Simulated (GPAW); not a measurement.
## Angle-resolved view of bilayer T-SnBr2

Aim: the bands that angle-resolved photoemission would see on bilayer T-SnBr2, and the vacuum level. Spin–orbit coupling is left out of the bands unless a step names it.

Calculated with GPAW 26.7.0; DFT, PBEsol, PAW datasets of GPAW, plane waves, scalar-relativistic.

This is a report of a sequence of runs, with most program output left out.

### Step 1. Starting point

It takes space group P-3m1 (No. 164, trigonal). The conventional cell has a = 4.330 Å, b = 4.330 Å, c = 6.560 Å, α = 90.00°, β = 90.00°, γ = 120.00°. Nearest to Sn lie 6 Br at 3.01 Å. Br has 3 Sn at 3.01 Å nearest. Farther neighbours and most contacts between anions are not listed.

Coordinates:

```cif
data_structure
_symmetry_space_group_name_H-M 'P 1'
_symmetry_Int_Tables_number 1
_cell_length_a 4.3298
_cell_length_b 4.3298
_cell_length_c 6.5599
_cell_angle_alpha 90.000
_cell_angle_beta 90.000
_cell_angle_gamma 120.000
_cell_volume 106.50
loop_
_atom_site_label
_atom_site_type_symbol
_atom_site_fract_x
_atom_site_fract_y
_atom_site_fract_z
_atom_site_occupancy
Sn1 Sn 0.00000 0.00000 0.50000 1
Br2 Br 0.33333 0.66667 0.75500 1
Br3 Br 0.66667 0.33333 0.24500 1
```

### Step 2. The crystal that the slab is cut from

The crystal itself, as given and without relaxation, is the reference for what the surface changes.

File run.py:

```python
import json
import numpy as np
from ase import Atoms
from ase.parallel import paropen
from gpaw import GPAW, PW, FermiDirac, Mixer, MixerDif, setup_paths

setup_paths.insert(0, '.')
atoms = Atoms(['Sn', 'Br', 'Br'],
              cell=[[4.32981, 0.0, 0.0], [-2.164905, 3.749725, 0.0], [0.0, 0.0, 6.559905]],
              scaled_positions=[[0.0, 0.0, 0.5], [0.333333, 0.666667, 0.755004], [0.666667, 0.333333, 0.244996]],
              pbc=(True, True, True))
params = dict(mode=PW(420),
              xc='PBEsol',
              kpts={'size': (6, 6, 4), 'gamma': True},
              occupations=FermiDirac(0.02),
              nbands=-4,
              maxiter=200,
              txt='gs.txt')
atoms.calc = calc = GPAW(**params)
atoms.get_potential_energy()
ef = calc.get_fermi_level()
nk, ns = len(calc.get_ibz_k_points()), calc.get_number_of_spins()
out = dict(free=atoms.get_potential_energy(force_consistent=True), ef=ef, nel=calc.get_number_of_electrons(), cell=atoms.cell[:], frac=atoms.get_scaled_positions(wrap=False),
           eig=[[calc.get_eigenvalues(k, s) for k in range(nk)] for s in range(ns)], forces=atoms.get_forces(apply_constraint=False))
with paropen('out.json', 'w') as f:
    json.dump(out, f, default=lambda a: a.tolist())
```

On the command line:

```
> gpaw-setup -f PBEsol Sn > setup.log
> gpaw-setup -f PBEsol Br > setup.log
> OMP_NUM_THREADS=1 mpirun -n 4 gpaw python run.py > run.log
```

Wall time 13 s (4 MPI ranks of Arm Neoverse V1, shared host).

This step gave:

| Item | Value |
| --- | --- |
| free energy | -10.21 eV |
| Fermi energy | 2.617 eV |
| gap on the k-mesh | 1.821 eV |

At this level the gap is 1.82 eV on the k-mesh of the self-consistent run, which can miss the band edges.

### Step 3. Relaxation

System of this step: SnBr2. The cell holds 6 atoms: 4 Br and 2 Sn. Its edges and angles: a = 4.330 Å, b = 4.330 Å, c = 24.906 Å, α = 90.0°, β = 90.0°, γ = 120.0°. It derives from SnBr2. How the cell was made: sheets cut from a layered crystal; 2 sheets. Regions: L1, 1 atom (1 Br); L2, 1 atom (1 Sn); L3, 1 atom (1 Br); rest, 3 atoms (2 Br and 1 Sn). Vacuum lies along c.

The cut or typed positions aren't at rest, and spectra shift with geometry, so the relaxation comes first.

File run.py:

```python
import json
import numpy as np
from ase import Atoms
from ase.parallel import paropen
from gpaw import GPAW, PW, FermiDirac, Mixer, MixerDif, setup_paths
from ase.constraints import FixAtoms
from ase.optimize import BFGS

setup_paths.insert(0, '.')
atoms = Atoms(['Br', 'Sn', 'Br', 'Br', 'Sn', 'Br'],
              cell=[[4.32981, 0.0, 0.0], [-2.164905, 3.749725, 0.0], [0.0, 0.0, 24.905507]],
              scaled_positions=[[0.333333, 0.666667, 0.698862], [0.0, 0.0, 0.631696], [0.666667, 0.333333, 0.56453], [0.333333, 0.666667, 0.43547], [0.0, 0.0, 0.368304], [0.666667, 0.333333, 0.301138]],
              pbc=(True, True, True))
params = dict(mode=PW(420),
              xc='PBEsol',
              kpts={'size': (6, 6, 1), 'gamma': True},
              occupations=FermiDirac(0.02),
              nbands=-8,
              maxiter=200,
              txt='gs.txt',
              mixer=Mixer(0.05, 8, 80))
atoms.calc = calc = GPAW(**params)
opt = BFGS(atoms, trajectory='relax.traj', logfile='relax.log')
done = opt.run(fmax=0.03, steps=45)
atoms.get_potential_energy()
ef = calc.get_fermi_level()
nk, ns = len(calc.get_ibz_k_points()), calc.get_number_of_spins()
out = dict(free=atoms.get_potential_energy(force_consistent=True), ef=ef, nel=calc.get_number_of_electrons(), cell=atoms.cell[:], frac=atoms.get_scaled_positions(wrap=False),
           eig=[[calc.get_eigenvalues(k, s) for k in range(nk)] for s in range(ns)], forces=atoms.get_forces(apply_constraint=False), done=bool(done))
out['v'] = calc.get_electrostatic_potential().mean(axis=(0, 1))
with paropen('out.json', 'w') as f:
    json.dump(out, f, default=lambda a: a.tolist())
```

On the command line:

```
> gpaw-setup -f PBEsol Br > setup.log
> gpaw-setup -f PBEsol Sn > setup.log
> OMP_NUM_THREADS=1 mpirun -n 4 gpaw python run.py > run.log
```

Elapsed: 2 min, on 4 MPI ranks.

Step by step:

| step | energy less that of the first step (eV) | largest force (eV/Å) |
| --- | --- | --- |
| 1 | 0.0000 | 0.1528 |
| 2 | -0.0012 | 0.1423 |
| 3 | -0.0114 | 0.0338 |
| 4 | -0.0120 | 0.0127 |

The atoms that moved most (Å):

| atom | dx | dy | dz | length |
| --- | --- | --- | --- | --- |
| Br1 | 0.000 | 0.000 | -0.041 | 0.041 |
| Br6 | 0.000 | 0.000 | 0.041 | 0.041 |
| Br4 | 0.000 | 0.000 | -0.040 | 0.040 |
| Br3 | 0.000 | 0.000 | 0.040 | 0.040 |

Final coordinates:

```xyz
6
Lattice="4.3298 0.0000 0.0000 -2.1649 3.7497 0.0000 0.0000 0.0000 24.9055" Properties=species:S:1:pos:R:3
Br    0.0000    2.4998   17.3644
Sn    0.0000    0.0000   15.7342
Br    2.1649    1.2499   14.0994
Br    0.0000    2.4998   10.8061
Sn    0.0000    0.0000    9.1713
Br    2.1649    1.2499    7.5411
```

Numbers from this step:

```
free energy                                                         : -20.40 eV
Fermi energy                                                        : -0.9396 eV
gap on the k-mesh                                                   : 1.864 eV
ionisation potential, upper face                                    : 6.277 eV
upper vacuum level less the lowest empty level (Kohn–Sham affinity) : 4.413 eV
ionisation potential, lower face                                    : 6.277 eV
```

The relaxation ends 2.0 meV an atom lower, with a reported largest force of 0.013 eV/Å.

### Step 4. Layer-resolved bands, DOS and potential

This is the main run. States are solved along the surface zone's path and weighed by where they lie along the normal, since photoemission sees the top layers.

File run.py:

```python
import json
import numpy as np
from ase import Atoms
from ase.parallel import paropen
from gpaw import GPAW, PW, FermiDirac, Mixer, MixerDif, setup_paths

setup_paths.insert(0, '.')
atoms = Atoms(['Br', 'Sn', 'Br', 'Br', 'Sn', 'Br'],
              cell=[[4.32981, 0.0, 0.0], [-2.164905, 3.749725, 0.0], [0.0, 0.0, 24.905507]],
              scaled_positions=[[0.333333, 0.666667, 0.69721], [-0.0, 0.0, 0.631755], [0.666667, 0.333333, 0.566118], [0.333333, 0.666667, 0.433882], [0.0, -0.0, 0.368245], [0.666667, 0.333333, 0.30279]],
              pbc=(True, True, True))
params = dict(mode=PW(420),
              xc='PBEsol',
              kpts={'size': (6, 6, 1), 'gamma': True},
              occupations=FermiDirac(0.02),
              nbands=-13,
              maxiter=200,
              txt='gs.txt',
              mixer=Mixer(0.05, 8, 80))
atoms.calc = calc = GPAW(**params)
atoms.get_potential_energy()
ef = calc.get_fermi_level()
nk, ns = len(calc.get_ibz_k_points()), calc.get_number_of_spins()
out = dict(free=atoms.get_potential_energy(force_consistent=True), ef=ef, nel=calc.get_number_of_electrons(), cell=atoms.cell[:], frac=atoms.get_scaled_positions(wrap=False),
           eig=[[calc.get_eigenvalues(k, s) for k in range(nk)] for s in range(ns)], forces=atoms.get_forces(apply_constraint=False))
out['v'] = calc.get_electrostatic_potential().mean(axis=(0, 1))
out['site_potential'] = calc.get_atomic_electrostatic_potentials()
dos = calc.dos(shift_fermi_level=False)
e = ef + np.arange(-30, 12, 0.05)
out['e'], out['dos'] = e - ef, dos.raw_dos(e, width=0.12)
kpts = [[0.333333, 0.333333, 0.0], [0.316667, 0.316667, 0.0], [0.3, 0.3, 0.0], [0.283333, 0.283333, 0.0], ..., [0.35, 0.3, 0.0]]  # list cut here
bands = calc.fixed_density(kpts=kpts, symmetry='off', txt='bands.txt', convergence={'bands': -3})
out['band_e'] = [[bands.get_eigenvalues(k, s) for k in range(len(kpts))] for s in range(ns)]
bands.write('bands.gpw', mode='all')
with paropen('out.json', 'w') as f:
    json.dump(out, f, default=lambda a: a.tolist())
```

It took 3.1 min on 4 MPI ranks; 12 min of CPU time.

Numbers from this step:

```
Fermi energy                                                        : -0.9036 eV
ionisation potential, upper face                                    : 6.275 eV
upper vacuum level less the lowest empty level (Kohn–Sham affinity) : 4.412 eV
ionisation potential, lower face                                    : 6.275 eV
```

A(k,E), total over k along the path and E. Zero: valence-band maximum.

Ten even steps from '_' (0.1 eV⁻¹) to '@' (8.5 eV⁻¹), each cell a mean:
```
______________..::::::::::::::::::......::::::::::::..______
____________________________________________________________
....______________________________________..................
++++==------::::__________________..::==++++==============++
--====++++==------==================--....________..::====--
________..::====--::::::::::::::::......::::::::::::::______
________________::::..______..::::::............____________
____________________..::::::::______________________________
____________________________________________________________
____________________________________________________________
................______________________________________......
......::::::::::::::::::..::::::::::::::::::::::::::::::....
__________________....::::::......________........__________
==============++++**##@@@@@@##**++++++++++++++++++==========
::::----==++++++**##%%##**##%%%%##**++----------------::::::
::::--------==++++::..______..::--======++++++++++++==----::
****++++++==--..__________________..::--::........::--++****
........________________________________..::::::::::::......
____________________________________________________________
____________________________________________________________
______________________........______________________________
::::::::::::::::::::::::::::::::::::::::::::::::::::::::::::
```
Columns: k along the path (Å⁻¹) from 0 to 2.29; rows upwards: E (eV) from -6.43 to 6.23.

A(k,E), top over k along the path and E. Zero: valence-band maximum.

Values in eV⁻¹, 12 rows by 16 columns, each cell a mean:
```
0.05 0.07 0.11 0.16 0.38 0.56 0.59 0.58 0.50 0.32 0.38 0.49 0.52 0.43 0.17 0.06
0.71 0.62 0.53 0.33 0.15 0.11 0.11 0.10 0.12 0.21 0.56 0.88 0.95 0.86 0.73 0.71
1.13 1.21 1.28 1.29 1.18 1.23 1.26 1.25 1.22 1.17 0.85 0.54 0.47 0.73 1.09 1.12
0.07 0.08 0.13 0.34 0.65 0.57 0.34 0.46 0.62 0.59 0.54 0.51 0.50 0.33 0.10 0.07
0.04 0.04 0.05 0.05 0.07 0.17 0.38 0.27 0.10 0.07 0.06 0.05 0.05 0.04 0.04 0.04
0.31 0.27 0.24 0.22 0.17 0.12 0.10 0.10 0.14 0.17 0.13 0.09 0.08 0.10 0.20 0.30
0.34 0.38 0.43 0.46 0.52 0.60 0.64 0.62 0.57 0.53 0.56 0.58 0.58 0.56 0.45 0.34
0.94 0.94 1.00 1.23 1.43 1.91 2.19 2.10 1.67 1.24 1.07 1.03 1.03 0.99 0.95 0.94
0.84 0.96 1.15 1.17 1.02 0.53 0.23 0.33 0.78 1.16 1.11 1.03 1.03 1.05 0.98 0.85
0.84 0.72 0.45 0.17 0.08 0.06 0.05 0.05 0.07 0.14 0.41 0.54 0.56 0.57 0.68 0.84
0.07 0.06 0.06 0.06 0.06 0.06 0.06 0.06 0.06 0.06 0.06 0.06 0.07 0.07 0.07 0.07
0.46 0.49 0.55 0.60 0.62 0.63 0.63 0.63 0.63 0.61 0.58 0.51 0.45 0.46 0.46 0.46
```
Columns: k along the path (Å⁻¹) from 0 to 2.29; rows upwards: E (eV) from -6.43 to 6.23.

A(k,E), middle over k along the path and E. Zero: valence-band maximum.

Ten even steps from '0' (0.03 eV⁻¹) to '9' (3.64 eV⁻¹), each cell a mean:
```
000000000000000000011222211000
000000000000000000000000000000
000000000000000000000011111000
333222110000000000123322222333
223332211112222222210000001222
000001232111011111111111121000
000000001210001221111000000000
000000000012221000000000000000
000000000000000000000000000000
000000000000000000000000000000
111111100000000000000000000111
111111222221112222222222222111
000000000111111110000111100000
444444456679997655555555544444
222345555787778876433322222222
223333355310001233444444444322
655444310000000001222111123456
111100000000000000001122222111
000000000000000000000000000000
000000000000000000000000000000
000000000000000000000000000000
111111111110001111111111111111
```
Columns: k along the path (Å⁻¹) from 0 to 2.29; rows upwards: E (eV) from -6.43 to 6.23.

Peaks of A(k,E) at the labelled points: for each region the eleven nearest the zero at most, each over 6 % of that point's highest, and the highest may be left out; weight and spread sum the levels within three half widths or 0.3 eV, so near peaks share levels. Peaks of the spectral function, the first 40 of 68 rows:

| point | weight on | E (eV) | A (1/eV) | weight near the peak | rms spread of levels (eV) |
| --- | --- | --- | --- | --- | --- |
| K | total | -3.39 | 7.535 | 5 | 0.155 |
| K | total | -3.05 | 4.995 | 6 | 0.206 |
| K | total | -1.87 | 5.597 | 4 | 0.127 |
| K | total | -1.65 | 5.556 | 4 | 0.127 |
| K | total | -0.09 | 3.329 | 2 | 0.085 |
| K | total | 3.79 | 5.425 | 4 | 0.145 |
| K | total | 4.07 | 5.817 | 6 | 0.264 |
| K | total | 4.41 | 4.979 | 4 | 0.179 |
| K | top | -3.37 | 2.414 | 1.837 | 0.199 |
| K | top | -3.05 | 1.444 | 1.837 | 0.199 |
| K | top | -1.87 | 1.669 | 1.157 | 0.127 |
| K | top | -1.67 | 1.564 | 1.157 | 0.127 |
| K | top | -0.11 | 1.056 | 0.635 | 0.085 |
| K | top | 3.79 | 2.042 | 1.524 | 0.145 |
| K | top | 4.07 | 2.174 | 2.143 | 0.257 |
| K | top | 4.41 | 1.606 | 1.385 | 0.178 |
| K | middle | -3.43 | 2.728 | 1.889 | 0.168 |
| K | middle | -3.03 | 2.114 | 1.528 | 0.172 |
| K | middle | -1.87 | 2.258 | 1.687 | 0.127 |
| K | middle | -1.65 | 2.435 | 1.687 | 0.127 |
| K | middle | -0.07 | 1.221 | 0.731 | 0.085 |
| K | middle | 3.79 | 1.341 | 0.952 | 0.145 |
| K | middle | 4.07 | 1.469 | 1.715 | 0.273 |
| K | middle | 4.41 | 1.767 | 1.231 | 0.174 |
| Γ | total | -5.97 | 4.074 | 2 | 0.034 |
| Γ | total | -1.79 | 15.34 | 10 | 0.114 |
| Γ | total | -0.87 | 2.94 | 2 | 0.217 |
| Γ | total | -0.43 | 2.651 | 2 | 0.217 |
| Γ | total | 1.93 | 3.855 | 2 | 0.056 |
| Γ | total | 3.49 | 8.257 | 4 | 0.029 |
| Γ | total | 5.87 | 3.713 | 2 | 0.065 |
| Γ | top | -5.97 | 1.619 | 0.796 | 0.034 |
| Γ | top | -1.79 | 4.377 | 2.811 | 0.114 |
| Γ | top | -0.87 | 1.024 | 0.661 | 0.216 |
| Γ | top | -0.43 | 0.787 | 0.661 | 0.216 |
| Γ | top | 1.93 | 1.21 | 0.625 | 0.056 |
| Γ | top | 3.49 | 3.341 | 1.623 | 0.029 |
| Γ | top | 5.89 | 1.341 | 0.728 | 0.065 |
| Γ | middle | -5.97 | 0.836 | 0.407 | 0.034 |
| Γ | middle | -1.79 | 6.587 | 4.377 | 0.114 |

The planar mean, electrostatic potential oscillates, so the rows of the table below give means over windows of 1 Å about each position, cut where the curve ends. Its maxima inside the range that stand out by 2 % of the span (Å: eV): 8.3: -1.08, 10.1: -1.04, 12.5: 5.96, 14.8: -1.04, 16.6: -1.08. Its minima: 7.6: -7.59, 9.1: -9.78, 10.8: -7.57, 14.1: -7.57, 15.8: -9.78, 17.3: -7.59.

From the valence-band maximum. Planar mean, electrostatic potential against z; means over each step:

z (Å), planar mean, electrostatic potential (eV) and a bar from the least value:
```
        0       6.28 ##############################
        1       6.28 ##############################
        2       6.28 ##############################
        3       6.28 ##############################
        4       6.27 ##############################
        5       6.26 ##############################
        6       5.88 #############################
        7      -0.37 ###############
        8      -3.79 #######
        9      -7.07 
       10      -2.85 #########
       11      -4.05 #######
       12       5.07 ###########################
       13       4.69 ##########################
       14      -4.64 #####
       15      -3.13 #########
       16      -6.54 #
       17      -4.28 ######
       18       0.77 ##################
       19       5.98 #############################
       20       6.26 ##############################
       21       6.27 ##############################
       22       6.28 ##############################
       23       6.28 ##############################
       24       6.28 ##############################
```

(Continued in part 2 of 2.)

[Logs are printed without paths, hosts, clocks, repeated set-up lines and the standing remarks that a program may print on its own settings, such as how far it seeks lower states.]

[Hosts, paths, dates, database ids (printed as entryN), source tags and the programs' standing remarks are cut or masked in the printed files.]

[Maps of the electrostatic potential energy from the unnamed code leave out the sawtooth potential of an applied field or a dipole correction, so their vacuum need not be flat; work functions include it.]
